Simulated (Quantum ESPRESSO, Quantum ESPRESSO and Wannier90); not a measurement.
# Berry curvature and Hall response of Mn3SnN

Aim: the intrinsic anomalous Hall and Nernst conductivities of Mn3SnN, and how far they are converged.

Program: Quantum ESPRESSO and Wannier90. Level of theory: PBE, plane waves, spinors with spin–orbit coupling; Wannier interpolation. Results are calculated unless marked as measured.

### 1. The starting structure

Symmetry: Pm-3m, No. 221, cubic system. Conventional cell: a = 3.879 Å, b = 3.879 Å, c = 3.879 Å, α = 90.00°, β = 90.00°, γ = 90.00°. Mn has 2 N at 1.94 Å nearest. Sn has 12 Mn at 2.74 Å nearest. N has 6 Mn at 1.94 Å nearest. Farther neighbours and most contacts between anions are not listed.

The cell is taken from the Materials Project. The cell comes from a database of computed structures and need not be a phase that has been made.

### 2. The state with spin–orbit coupling

Without spin–orbit coupling the Hall response sought here is lost, so the run uses two-component states. It also sets the energy scale for the windows of the Wannier step. With the coupling on, the direction of the moments lowers the symmetry and decides which components may be finite.

Starting order: Gamma4g triangular.

scf.in reads:

```
&control
  calculation = 'scf', prefix = 'w', outdir = './tmp', pseudo_dir = './pseudo'
/
&system
  ibrav = 0, nat = 5, ntyp = 5
  ecutwfc = 72
  occupations = 'smearing', smearing = 'fd', degauss = 0.003675
  nbnd = 107
  noncolin = .true., lspinorb = .true.
  starting_magnetization(1) = 0.300, angle1(1) = 65.9052, angle2(1) = 153.4350
  starting_magnetization(2) = 0.300, angle1(2) = 144.7357, angle2(2) = 45.0000
  starting_magnetization(3) = 0.300, angle1(3) = 65.9052, angle2(3) = -63.4350
/
&electrons
  conv_thr = 1e-09, mixing_beta = 0.4, mixing_mode = 'plain', electron_maxstep = 100
/
CELL_PARAMETERS angstrom
 3.87894100 0.00000000 0.00000000
 0.00000000 3.87894100 0.00000000
 0.00000000 0.00000000 3.87894100
ATOMIC_SPECIES
 Mn1 1.0 Mn.upf
 Mn2 1.0 Mn.upf
 Mn3 1.0 Mn.upf
 Sn 1.0 Sn.upf
 N 1.0 N.upf
ATOMIC_POSITIONS crystal
 Mn1 0.00000000 0.50000000 0.50000000
 Mn2 0.50000000 0.50000000 0.00000000
 Mn3 0.50000000 0.00000000 0.50000000
 Sn 0.00000000 0.00000000 0.00000000
 N 0.50000000 0.50000000 0.50000000
K_POINTS automatic
 5 5 5 0 0 0
```

On the command line:

```
$ OMP_NUM_THREADS=1 mpirun -n 8 pw.x -nk 8 -in scf.in > scf.out
```

The program printed:

```text
[excerpt: banner, timings and solver notes left out]
Program PWSCF v.7.5 starts
     bravais-lattice index     =            0
     lattice parameter (alat)  =       7.3301  a.u.
     unit-cell volume          =     393.8548 (a.u.)^3
     number of atoms/cell      =            5
     number of atomic types    =            5
     number of electrons       =        64.00
     number of Kohn-Sham states=          107
     kinetic-energy cutoff     =      72.0000  Ry
     charge density cutoff     =     288.0000  Ry
     scf convergence threshold =      1.0E-09
     mixing beta               =       0.4000
     number of iterations used =            8  plain     mixing
     Exchange-correlation= PBE
                           (   1   4   3   4   0   0   0)
     Noncollinear calculation with spin-orbit
     celldm(1)=   7.330136  celldm(2)=   0.000000  celldm(3)=   0.000000
     celldm(4)=   0.000000  celldm(5)=   0.000000  celldm(6)=   0.000000
     crystal axes: (cart. coord. in units of alat)
               a(1) = (   1.000000   0.000000   0.000000 )
               a(2) = (   0.000000   1.000000   0.000000 )
               a(3) = (   0.000000   0.000000   1.000000 )
     reciprocal axes: (cart. coord. in units 2 pi/alat)
               b(1) = (  1.000000  0.000000  0.000000 )
[... cut ...]
     estimated scf accuracy    <       0.00000007 Ry
     total magnetization       =     0.00     0.00     0.00 Bohr mag/cell
     absolute magnetization    =     7.30 Bohr mag/cell
     iteration #100     ecut=    72.00 Ry     beta= 0.40
     total energy              =    -831.71074367 Ry
     estimated scf accuracy    <       0.00000110 Ry
     total magnetization       =    -0.00    -0.00    -0.00 Bohr mag/cell
     absolute magnetization    =     7.30 Bohr mag/cell
     End of self-consistent calculation
     convergence NOT achieved after 100 iterations: stopping
     XML data file, charge density
     Called by init_run:
     Called by electrons:
     Called by c_bands:
     Called by *egterg:
     Called by h_psi:
                                        0.00s GPU  (    3908 calls)
     General routines
     Parallel routines
=------------------------------------------------------------------------------=
   JOB DONE.
=------------------------------------------------------------------------------=
=------------------------------------------------------------------------------=
   JOB DONE.
=------------------------------------------------------------------------------=
```

Run time: 29 min. Hardware: 8 MPI ranks of Arm Neoverse V1, shared host.

No converged result was reached; the numbers in the log don't describe the system.

### 3. What came out

```
Hall conductivities : none obtained
```

In words: The self-consistent run didn't converge, so no Wannier model was built.

[Logs and program files are shortened in this print: banners, set-up blocks, solver, clock and traceback lines can be left out without a mark of their own.]

[Logs are printed without paths, hosts, clocks, repeated set-up lines and the standing remarks that a program may print on its own settings, such as how far it seeks lower states.]

[Hosts, paths, dates, database ids (printed as entryN), source tags and the programs' standing remarks are cut or masked in the printed files.]

[Where a cell is said to come from a database of computed structures, the database is the Materials Project.]

[Lattice constants of own cells that a recipe calls measured were typed without a cited source.]
